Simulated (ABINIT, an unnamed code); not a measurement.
# CaO2 (I4/mmm): G0W0 with ABINIT, start to end, part 2 of 3

Aim: the G0W0 gap of CaO2 (I4/mmm) on PBEsol, step by step.

ABINIT 10.8.3; PBEsol and many-body steps on it, plane waves. Known limits of the many-body steps: not at the basis limit; coarse k mesh.

So far. Step 2 (Ground state): The gap is indirect, with the least direct gap 0.16 eV higher.

## Step 3: Bands along the symmetry lines

Level of this step: DFT, PBEsol, plane waves, norm-conserving pseudopotentials (ABINIT).

Levels along a band path, at the cheap level, show where the edges lie and whether the meshes to come will hold them.

run.abi reads:

```
acell 3*1.0 Angstrom
rprim 
  -1.640122151100 1.640122151100 3.357568460000
  1.640122151100 -1.640122151100 3.357568460000
  1.640122151100 1.640122151100 -3.357568460000
ntypat 2
znucl 20 8
natom 3
typat 1 2 2
xred 
  0.500000000000 0.500000000000 0.000000000000
  0.887950980000 0.887950980000 0.000000000000
  0.112049020000 0.112049020000 0.000000000000
pp_dirpath "pseudos"
pseudos "Ca.upf, O.upf"
ecut 36
iscf -2
irdden 1
kptopt 0
nkpt 76
kpt 
  0.00000000 0.00000000 0.00000000
  0.00000000 0.00000000 0.06250000
  0.00000000 0.00000000 0.12500000
  0.00000000 0.00000000 0.18750000
  0.00000000 0.00000000 0.25000000
  0.00000000 0.00000000 0.31250000
  0.00000000 0.00000000 0.37500000
  0.00000000 0.00000000 0.43750000
  0.00000000 0.00000000 0.50000000
  0.03125000 0.03125000 0.46875000
  0.06250000 0.06250000 0.43750000
  0.09375000 0.09375000 0.40625000
  0.12500000 0.12500000 0.37500000
  0.15625000 0.15625000 0.34375000
  0.18750000 0.18750000 0.31250000
  0.21875000 0.21875000 0.28125000
  0.25000000 0.25000000 0.25000000
  0.21875000 0.28125000 0.21875000
  0.18750000 0.31250000 0.18750000
  0.15625000 0.34375000 0.15625000
  0.12500000 0.37500000 0.12500000
  0.09375000 0.40625000 0.09375000
  0.06250000 0.43750000 0.06250000
  0.03125000 0.46875000 0.03125000
  0.00000000 0.50000000 0.00000000
  0.00000000 0.43750000 0.00000000
  0.00000000 0.37500000 0.00000000
  0.00000000 0.31250000 0.00000000
  0.00000000 0.25000000 0.00000000
  0.00000000 0.18750000 0.00000000
  0.00000000 0.12500000 0.00000000
  0.00000000 0.06250000 0.00000000
  0.00000000 0.00000000 0.00000000
  0.06250000 0.06250000 -0.06250000
  0.12500000 0.12500000 -0.12500000
  0.18750000 0.18750000 -0.18750000
  0.25000000 0.25000000 -0.25000000
  0.31250000 0.31250000 -0.31250000
  0.37500000 0.37500000 -0.37500000
  0.43750000 0.43750000 -0.43750000
  0.50000000 0.50000000 -0.50000000
  0.47620680 0.52379320 -0.47620680
  0.45241360 0.54758639 -0.45241360
  0.42862041 0.57137959 -0.42862041
  0.40482721 0.59517279 -0.40482721
  0.38103401 0.61896599 -0.38103401
  0.35724081 0.64275919 -0.35724081
  0.33344762 0.66655238 -0.33344762
  0.30965442 0.69034558 -0.30965442
  -0.30965442 0.30965442 0.30965442
  -0.27094762 0.27094762 0.27094762
  -0.23224081 0.23224081 0.23224081
  -0.19353401 0.19353401 0.19353401
  -0.15482721 0.15482721 0.15482721
  -0.11612041 0.11612041 0.11612041
  -0.07741360 0.07741360 0.07741360
  -0.03870680 0.03870680 0.03870680
  0.00000000 0.00000000 0.00000000
  0.00000000 0.00000000 0.50000000
  -0.01491360 0.01491360 0.50000000
  -0.02982721 0.02982721 0.50000000
  -0.04474082 0.04474082 0.50000000
  -0.05965442 0.05965442 0.50000000
  -0.07456802 0.07456802 0.50000000
  -0.08948163 0.08948163 0.50000000
  -0.10439524 0.10439524 0.50000000
  -0.11930884 0.11930884 0.50000000
  0.50000000 0.50000000 -0.11930884
  0.50000000 0.50000000 -0.16689524
  0.50000000 0.50000000 -0.21448163
  0.50000000 0.50000000 -0.26206803
  0.50000000 0.50000000 -0.30965442
  0.50000000 0.50000000 -0.35724082
  0.50000000 0.50000000 -0.40482721
  0.50000000 0.50000000 -0.45241361
  0.50000000 0.50000000 -0.50000000
istwfk *1
nband 18
nbdbuf 2
tolwfr 1e-08
nstep 40
prtwf 0
prtvol 0
indata_prefix "in"
outdata_prefix "out"
tmpdata_prefix "tmp"
```

On the command line:

```sh
$ OMP_NUM_THREADS=1 mpirun -n 4 abinit run.abi > log
```

Numbers of over 12 decimals in the logs are rounded to 6 here.

Output:

```text
.Version 10.8.3 of ABINIT. v10.8.2 released Aug 2026.

 Symmetries : space group I4/m m m (#139); Bravais tI (body-center tetrag.)
[... echo of the input left out ...]
== DATASET  1 ==================================================================
-   mpi_nproc: 4, omp_nthreads: 1 (-1 if OMP is not activated)

--- !DatasetInfo
iteration_state: {dtset: 1, }
dimensions: {natom: 3, nkpt: 76, mband: 18, nsppol: 1, nspinor: 1, nspden: 1, mpw: 2540, }
cutoff_energies: {ecut:  36.0, pawecutdg:  -1.0, }
electrons: {nelect:   2.20000000E+01, charge:   0.00000000E+00, occopt:   1.00000000E+00, tsmear:   1.00000000E-02, }

 Real(R)+Recip(G) space primitive vectors, cartesian coordinates (Bohr,Bohr^-1):
 R(1)= -3.0993817  3.0993817  6.3448848  G(1)=  0.0000000  0.1613225  0.0788036
 R(2)=  3.0993817 -3.0993817  6.3448848  G(2)=  0.1613225  0.0000000  0.0788036
 R(3)=  3.0993817  3.0993817 -6.3448848  G(3)=  0.1613225  0.1613225  0.0000000
 Unit cell volume ucvol=  2.4380009E+02 bohr^3
 Angles (23,13,12)=  1.32604999E+02  1.32604999E+02  6.92751587E+01 degrees

 getcut: wavevector=  0.0000  0.0000  0.0000  ngfft=  45  45  45
         ecut(hartree)=     36.000   => boxcut(ratio)=   2.11257

--- Pseudopotential description ------------------------------------------------
- Ca Generated using ONCVPSP code by D. R. Hamann
- 20.00000  10.00000  180301                  znucl, zion, pspdat
12 -116133 2 -1 1746                          pspcod,pspxc,lmax,lloc,mmax
     nproj     2     2     2
  pspatm : epsatm=   12.46101000
         --- l  ekb(1:nproj) -->
             0   10.054847    0.973777
             1    2.998958    0.458102
             2   -3.447298   -1.091650
 pspatm: atomic psp has been read  and splines computed

- O Generated using ONCVPSP code by D. R. Hamann
-  8.00000   6.00000  180301                  znucl, zion, pspdat
12 -116133 2 -1 936                           pspcod,pspxc,lmax,lloc,mmax
     nproj     2     2     1
  pspatm : epsatm=    6.22910120
         --- l  ekb(1:nproj) -->
[...]
2   -1.335834
 pspatm: atomic psp has been read  and splines computed

--------------------------------------------------------------------------------

================================================================================
 prteigrs : about to open file out_EIG
 Non-SCF case, kpt    1 (  0.00000  0.00000  0.00000), residuals and eigenvalues=
  3.08E-09  2.65E-09  7.78E-09  2.58E-09  9.43E-09  7.01E-09  1.56E-09  3.07E-09
  4.79E-09  3.06E-09  4.80E-09  3.70E-09  2.22E-09  5.65E-09  8.41E-09  4.89E-09
  3.29E-08  1.32E-07
 -1.2373E+00 -5.8574E-01 -5.3953E-01 -5.3718E-01 -5.3718E-01 -3.3263E-01
 -5.9776E-02  6.4125E-02  6.4125E-02  1.4768E-01  1.4768E-01  3.2297E-01
  3.5176E-01  3.9461E-01  4.4209E-01  4.4607E-01  4.8330E-01  4.8330E-01
 Non-SCF case, kpt    2 (  0.00000  0.00000  0.06250), residuals and eigenvalues=
[...]
8.73E-09  6.86E-09
[...]
Non-SCF case, kpt    3 (  0.00000  0.00000  0.12500), residuals and eigenvalues=
[...]
Non-SCF case, kpt   75 (  0.50000  0.50000 -0.45241), residuals and eigenvalues=
[...]
Non-SCF case, kpt   76 (  0.50000  0.50000 -0.50000), residuals and eigenvalues=
[...]
8.5837E-03  4.7400E-02  4.7400E-02  1.8955E-01  1.8955E-01  2.9744E-01
  3.0041E-01  4.1663E-01  4.5222E-01  4.7752E-01  4.7752E-01  4.9084E-01

--- !ResultsGS
iteration_state: {dtset: 1, }
comment   : Summary of ground state results
lattice_vectors:
- [ -3.0993817,   3.0993817,   6.3448848, ]
- [  3.0993817,  -3.0993817,   6.3448848, ]
- [  3.0993817,   3.0993817,  -6.3448848, ]
lattice_lengths: [   7.71167,    7.71167,    7.71167, ]
lattice_angles: [132.605, 132.605,  69.275, ] # degrees, (23, 13, 12)
lattice_volume:   2.4380009E+02
convergence: {deltae:  0.000E+00, res2:  0.000E+00, residm:  9.995E-09, diffor:  0.000E+00, }
etotal    :  -7.16637745E+01
entropy   :   0.00000000E+00
fermie    :   1.89947104E-01
cartesian_stress_tensor: null
pressure_GPa: null
xred      :
- [  5.0000E-01,   5.0000E-01,  -2.2179E-17, Ca]
- [  8.8795E-01,   8.8795E-01,  -3.9387E-17,  O]
- [  1.1205E-01,   1.1205E-01,  -4.9702E-18,  O]
cartesian_forces: null
force_length_stats: {min: null, max: null, mean: null, }

 Integrated electronic density in atomic spheres:
 ------------------------------------------------
 Atom  Sphere_radius  Integrated_density
[...]
================================================================================

 ----iterations are completed or convergence reached----

 Mean square residual over all n,k,spin=   49.815E-10; max=  99.954E-10
 reduced coordinates (array xred) for    3 atoms
[...]
0.887950980000      0.887950980000     -0.000000000000
       0.112049020000      0.112049020000     -0.000000000000

 cartesian coordinates (angstrom) at end:
    1     -0.000000    -0.000000     3.357568
    2     -0.000000     0.000000     5.962712
    3     -0.000000    -0.000000     0.752425
 length scales=  1.889726125908  1.889726125908  1.889726125908 bohr
              =  1.000000000000  1.000000000000  1.000000000000 angstroms
 prteigrs : about to open file out_EIG
 Eigenvalues (hartree) for nkpt=  76  k points:
 kpt#   1, nband= 18, wtk=  1.00000, kpt=  0.0000  0.0000  0.0000 (reduced coord)
[...]
kpt#   2, nband= 18, wtk=  1.00000, kpt=  0.0000  0.0000  0.0625 (reduced coord)
[...]
kpt#   3, nband= 18, wtk=  1.00000, kpt=  0.0000  0.0000  0.1250 (reduced coord)
[...]
kpt#  75, nband= 18, wtk=  1.00000, kpt=  0.5000  0.5000 -0.4524 (reduced coord)
[...]
0.47709    0.49283
 kpt#  76, nband= 18, wtk=  1.00000, kpt=  0.5000  0.5000 -0.5000 (reduced coord)
  -1.23660   -0.57810   -0.55383   -0.53825   -0.53825   -0.34851    0.00858    0.04740
   0.04740    0.18955    0.18955    0.29744    0.30041    0.41663    0.45222    0.47752
   0.47752    0.49084

== END DATASET(S) ==============================================================
================================================================================

 -outvars: echo values of variables after computation  --------
            nband          18
             nkpt          76
          spgroup         139
 [... the other variables as echoed above ...]

 Calculation completed.
```

This step gave:

```
gap                        : 2.756 eV
k of the valence top       : 0.4048, 0.5952, -0.4048
k of the conduction bottom : 0.3125, 0.3125, -0.3125
least direct gap           : 2.917 eV
```

The gap is 2.756 eV, −0.013 eV from the run before at this level.

The electronic bands at the labelled points (eV, zero at the top of the highest filled band):

```tsv
point	band 8	band 9	band 10	band 11	band 12	band 13	band 14	band 15
Γ	-3.43	-3.43	-1.15	-1.15	3.62	4.40	5.57	6.86
halfway	-4.71	-3.76	-2.00	-0.46	4.23	6.01	6.68	6.83
X	-4.74	-3.87	-2.72	-0.70	3.94	7.12	7.44	7.61
halfway	-4.67	-4.12	-2.32	-0.96	3.54	7.12	7.59	7.61
P	-4.45	-4.45	-1.60	-1.60	3.20	7.12	7.56	7.56
halfway	-4.91	-4.40	-1.29	-1.02	3.11	6.68	7.23	7.28
N	-5.40	-4.44	-0.93	-0.24	3.00	5.69	6.45	6.93
halfway	-4.43	-3.97	-1.12	-0.71	3.68	4.85	6.66	7.10
Γ	-3.43	-3.43	-1.15	-1.15	3.62	4.40	5.57	6.86
halfway	-3.70	-3.70	-0.55	-0.55	2.92	3.29	5.90	7.05
M	-3.88	-3.88	-0.01	-0.01	2.92	3.00	6.16	7.13
halfway	-4.34	-4.09	-0.32	0.00	3.19	3.90	6.58	6.84
S	-4.82	-4.41	-0.89	-0.08	3.71	5.80	5.94	6.81
jump to S0	-4.82	-4.41	-0.89	-0.08	3.71	5.80	5.94	6.81
halfway	-4.60	-4.09	-1.32	-0.71	4.22	5.43	6.63	6.86
Γ	-3.43	-3.43	-1.15	-1.15	3.62	4.40	5.57	6.86
jump to X	-4.74	-3.87	-2.72	-0.70	3.94	7.12	7.44	7.61
halfway	-4.72	-3.98	-2.59	-0.68	3.91	7.20	7.42	7.49
R	-4.68	-4.24	-2.24	-0.61	3.84	7.17	7.27	7.45
jump to G	-4.68	-4.24	-2.24	-0.61	3.84	7.17	7.27	7.45
halfway	-4.50	-4.28	-0.58	-0.23	3.39	4.70	6.46	6.77
M	-3.88	-3.88	-0.01	-0.01	2.92	3.00	6.16	7.13
```

The electronic bands as a text plot (rows in eV, shown from -8.0 to 6.9 only; labels by their first letter):

```
    6.6 |++++++          ++++   + ++        ++++   +++++  ++++++
    6.0 | ++ +            ++++++ ++  +++++++  +++++  ++    +    +
    5.4 |+  +                  +   ++         +    +   +    +
    4.8 |                       +                   +        +
    4.1 |++++++++++              ++++       ++  ++++++++++    +
    3.5 |++        ++         +++ +++++    + +++      ++  ++++++
    2.9 |            +++++++++         ++++++                  ++
    2.3 |
    1.6 |
    1.0 |
    0.4 |
   -0.2 |    **           *****        ************       *******
   -0.8 |****  ******    **************       ***  *******  **
   -1.5 | ***        *****       *               ******    *
   -2.1 |    **     *                                    **
   -2.7 |      *****                                    *
   -3.3 |***                     ******               **
   -4.0 |  **********          ***     *******     ***  **    ***
   -4.6 |   *********************           ********    *******
   -5.2 |           **** ******        *******  **        *******
   -5.8 |      *****    ********      *       ***       **
   -6.4 |  ****                 **  **           *****
   -7.1 |**                       **                  **
   -7.7 |
         Γ        X  P      N      Γ      M   S|S     Γ|R|G     M
```

## Step 4: Empty states on the mesh, 4×4×4 mesh, 32 bands

The sums over transitions need many empty states on a uniform mesh; this step solves for them.

run.abi reads:

```
acell 3*1.0 Angstrom
rprim 
  -1.640122151100 1.640122151100 3.357568460000
  1.640122151100 -1.640122151100 3.357568460000
  1.640122151100 1.640122151100 -3.357568460000
ntypat 2
znucl 20 8
natom 3
typat 1 2 2
xred 
  0.500000000000 0.500000000000 0.000000000000
  0.887950980000 0.887950980000 0.000000000000
  0.112049020000 0.112049020000 0.000000000000
pp_dirpath "pseudos"
pseudos "Ca.upf, O.upf"
ecut 36
ngkpt 4 4 4
nshiftk 1
shiftk 0 0 0
kptopt 1
chksymbreak 0
iscf -2
irdden 1
istwfk *1
nband 32
nbdbuf 4
tolwfr 1e-09
nstep 60
prtvol 0
indata_prefix "in"
outdata_prefix "out"
tmpdata_prefix "tmp"
```

Output:

```text
.Version 10.8.3 of ABINIT. v10.8.2 released Aug 2026.

 Symmetries : space group I4/m m m (#139); Bravais tI (body-center tetrag.)
[... echo of the input left out ...]
== DATASET  1 ==================================================================
-   mpi_nproc: 4, omp_nthreads: 1 (-1 if OMP is not activated)

--- !DatasetInfo
iteration_state: {dtset: 1, }
dimensions: {natom: 3, nkpt: 13, mband: 32, nsppol: 1, nspinor: 1, nspden: 1, mpw: 2540, }
cutoff_energies: {ecut:  36.0, pawecutdg:  -1.0, }
electrons: {nelect:   2.20000000E+01, charge:   0.00000000E+00, occopt:   1.00000000E+00, tsmear:   1.00000000E-02, }

 Real(R)+Recip(G) space primitive vectors, cartesian coordinates (Bohr,Bohr^-1):
 R(1)= -3.0993817  3.0993817  6.3448848  G(1)=  0.0000000  0.1613225  0.0788036
 R(2)=  3.0993817 -3.0993817  6.3448848  G(2)=  0.1613225  0.0000000  0.0788036
 R(3)=  3.0993817  3.0993817 -6.3448848  G(3)=  0.1613225  0.1613225  0.0000000
 Unit cell volume ucvol=  2.4380009E+02 bohr^3
 Angles (23,13,12)=  1.32604999E+02  1.32604999E+02  6.92751587E+01 degrees

 getcut: wavevector=  0.0000  0.0000  0.0000  ngfft=  45  45  45
         ecut(hartree)=     36.000   => boxcut(ratio)=   2.11257

--- Pseudopotential description ------------------------------------------------
- Ca Generated using ONCVPSP code by D. R. Hamann
- 20.00000  10.00000  180301                  znucl, zion, pspdat
12 -116133 2 -1 1746                          pspcod,pspxc,lmax,lloc,mmax
     nproj     2     2     2
  pspatm : epsatm=   12.46101000
         --- l  ekb(1:nproj) -->
             0   10.054847    0.973777
             1    2.998958    0.458102
             2   -3.447298   -1.091650
 pspatm: atomic psp has been read  and splines computed

- O Generated using ONCVPSP code by D. R. Hamann
-  8.00000   6.00000  180301                  znucl, zion, pspdat
12 -116133 2 -1 936                           pspcod,pspxc,lmax,lloc,mmax
     nproj     2     2     1
  pspatm : epsatm=    6.22910120
         --- l  ekb(1:nproj) -->
[...]
2   -1.335834
 pspatm: atomic psp has been read  and splines computed

--------------------------------------------------------------------------------

================================================================================
 prteigrs : about to open file out_EIG
 Non-SCF case, kpt    1 (  0.00000  0.00000  0.00000), residuals and eigenvalues=
  3.72E-10  4.47E-10  2.83E-10  5.20E-10  3.26E-10  6.42E-10  4.20E-10  6.15E-10
  6.16E-10  3.16E-10  1.70E-10  9.77E-11  4.70E-10  7.10E-10  2.94E-10  2.71E-10
  1.34E-10  1.83E-10  2.74E-10  2.29E-10  3.88E-10  2.17E-10  2.87E-10  1.82E-10
[...]
-1.2373E+00 -5.8574E-01 -5.3953E-01 -5.3718E-01 -5.3718E-01 -3.3263E-01
 -5.9776E-02  6.4125E-02  6.4125E-02  1.4768E-01  1.4768E-01  3.2297E-01
  3.5176E-01  3.9461E-01  4.4209E-01  4.4607E-01  4.8330E-01  4.8330E-01
  6.5979E-01  7.6234E-01  9.3167E-01  9.3549E-01  9.8075E-01  9.8075E-01
  1.0056E+00  1.0056E+00  1.1379E+00  1.1815E+00  1.2356E+00  1.2356E+00
  1.2848E+00  1.3217E+00
 prteigrs : prtvol=0 or 1, do not print more k-points.

--- !ResultsGS
iteration_state: {dtset: 1, }
comment   : Summary of ground state results
lattice_vectors:
- [ -3.0993817,   3.0993817,   6.3448848, ]
- [  3.0993817,  -3.0993817,   6.3448848, ]
- [  3.0993817,   3.0993817,  -6.3448848, ]
lattice_lengths: [   7.71167,    7.71167,    7.71167, ]
lattice_angles: [132.605, 132.605,  69.275, ] # degrees, (23, 13, 12)
lattice_volume:   2.4380009E+02
convergence: {deltae:  0.000E+00, res2:  0.000E+00, residm:  9.930E-10, diffor:  0.000E+00, }
etotal    :  -7.16637745E+01
entropy   :   0.00000000E+00
fermie    :   1.89947104E-01
cartesian_stress_tensor: null
pressure_GPa: null
xred      :
- [  5.0000E-01,   5.0000E-01,  -2.2179E-17, Ca]
- [  8.8795E-01,   8.8795E-01,  -3.9387E-17,  O]
- [  1.1205E-01,   1.1205E-01,  -4.9702E-18,  O]
cartesian_forces: null
force_length_stats: {min: null, max: null, mean: null, }

 Integrated electronic density in atomic spheres:
 ------------------------------------------------
 Atom  Sphere_radius  Integrated_density
[...]
================================================================================

 ----iterations are completed or convergence reached----

 Mean square residual over all n,k,spin=   46.259E-11; max=  99.299E-11
 reduced coordinates (array xred) for    3 atoms
[...]
0.887950980000      0.887950980000     -0.000000000000
       0.112049020000      0.112049020000     -0.000000000000

 cartesian coordinates (angstrom) at end:
    1     -0.000000    -0.000000     3.357568
    2     -0.000000     0.000000     5.962712
    3     -0.000000    -0.000000     0.752425
 length scales=  1.889726125908  1.889726125908  1.889726125908 bohr
              =  1.000000000000  1.000000000000  1.000000000000 angstroms
 prteigrs : about to open file out_EIG
 Eigenvalues (hartree) for nkpt=  13  k points:
 kpt#   1, nband= 32, wtk=  0.01563, kpt=  0.0000  0.0000  0.0000 (reduced coord)
[...]
0.48330    0.48330    0.65979    0.76234    0.93167    0.93549    0.98075    0.98075
   1.00557    1.00557    1.13795    1.18155    1.23560    1.23560    1.28477    1.32167
 prteigrs : prtvol=0 or 1, do not print more k-points.

== END DATASET(S) ==============================================================
================================================================================

 -outvars: echo values of variables after computation  --------
            nband          32
             nkpt          13
          spgroup         139
 [... the other variables as echoed above ...]

 Calculation completed.
```

This step gave:

- gap: 2.935 eV
- k of the valence top: 0.5, 0.5, 0.5
- k of the conduction bottom: -0.25, -0.25, 0.25
- least direct gap: 2.936 eV
- k points computed: 13
- lowest point of the top converged band, above the valence top: 25.84 eV

On this mesh the gap is 2.935 eV. The earlier step found 2.769 eV, so this mesh misses an edge.

(Continued in part 3 of 3.)

[Paths, hosts, dates, memory and timing lines, banners, echoed tables and standing remarks are left out of the program output.]

[Logs are printed without paths, hosts, clocks, repeated set-up lines and the standing remarks that a program may print on its own settings, such as how far it seeks lower states.]

[Runs of the session that timed out or met a known fault of the program may be left out.]

[Hosts, paths, dates, database ids (printed as entryN), source tags and the programs' standing remarks are cut or masked in the printed files.]

[G0W0 gaps are taken among the corrected bands and points alone; a level outside them can change the order at an edge.]

[Where the unnamed code stands beside ABINIT at settings called matched, ABINIT's density can come from a denser mesh and the files from another edition; pairs whose starting gaps differed by over 0.03 eV were left out, so agreement reads better than it is.]
